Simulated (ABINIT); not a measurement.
WS2 (Tungstenite), treated twice.

Symmetry: R3m, No. 160, trigonal system. Conventional cell: a = 3.158 Å, b = 3.158 Å, c = 18.490 Å, α = 90.00°, β = 90.00°, γ = 120.00°. Nearest to W lie 6 S at 2.39 to 2.42 Å. S has 3 W at 2.39 Å nearest. Nearest to S lie 3 W at 2.42 Å. Farther neighbours and most contacts between anions are not listed.

```
W S
1.0
     1.57900    0.91164    6.16333
    -1.57900    0.91164    6.16333
     0.00000   -1.82327    6.16333
W S
1 2
Direct
  0.00000 0.00000 0.00000
  0.24970 0.24970 0.24970
  0.41900 0.41900 0.41900
```

The cell and positions come from the Crystallography Open Database and are kept as given unless a step says otherwise. Spin-orbit coupling is left out unless a run names it.

The first (ABINIT, G0W0 on LDA, norm-conserving files, 4×4×4 mesh, 62 bands, screening to 106.1 eV, Godby-Needs plasmon pole) moved the gap on the mesh from 1.30 eV to 1.84 eV.

Q: What gap does the second give (ABINIT, evGW on LDA, norm-conserving files, 4×4×4 mesh, 62 bands, screening to 106.1 eV, Godby-Needs plasmon pole, carried to self-consistency)?

2.00 eV, that is +0.16 eV from the first. Updating W too weakens the screening and widens the gap further.

A denser mesh or path gives a starting gap of 0.94 eV: the GW mesh misses a band edge, so its gaps are not the fundamental one.

In the updated screening the q = 0 part is built from Kohn-Sham bands under a rigid shift, the other q from the quasiparticle levels.

Measured cost of this study's runs, whether or not they are used above (ABINIT, LDA, WS2, 3 atoms, cutoff 29 Ha), all on 8 MPI ranks of Arm Neoverse V2, shared host:

| run | k-mesh | bands | screening cutoff | frequencies | runs | wall time |
| --- | --- | --- | --- | --- | --- | --- |
| SCF | 8×8×8 | – | – | – | 1 | 42 s |
| states at fixed density | 4×4×4 | 68 | – | – | 1 | 17 s |
| screening | 4×4×4 | 62 | 3.9 Ha | plasmon pole | 1 | 35 s |
| G0W0 self-energy | 4×4×4 | 62 | 3.9 Ha | plasmon pole | 1 | 7.1 s |
| screening, one cycle | 4×4×4 | 62 | 3.9 Ha | plasmon pole | 4 | 4.9 to 34 s each |
| evGW self-energy, one cycle | 4×4×4 | 62 | 3.9 Ha | plasmon pole | 2 | 1.9 min each |

Each time is that of one step. Some steps read the files of earlier runs, which need not all be listed here.

[Paths, hosts, dates, memory and timing lines, banners, echoed tables and standing remarks are left out of the program output.]

[Logs are printed without paths, hosts, clocks, repeated set-up lines and the standing remarks that a program may print on its own settings, such as how far it seeks lower states.]

[Runs of the session that timed out or met a known fault of the program may be left out.]

[Hosts, paths, dates, database ids (printed as entryN), source tags and the programs' standing remarks are cut or masked in the printed files.]

[G0W0 gaps are taken among the corrected bands and points alone; a level outside them can change the order at an edge.]

[Where the unnamed code stands beside ABINIT at settings called matched, ABINIT's density can come from a denser mesh and the files from another edition; pairs whose starting gaps differed by over 0.03 eV were left out, so agreement reads better than it is.]
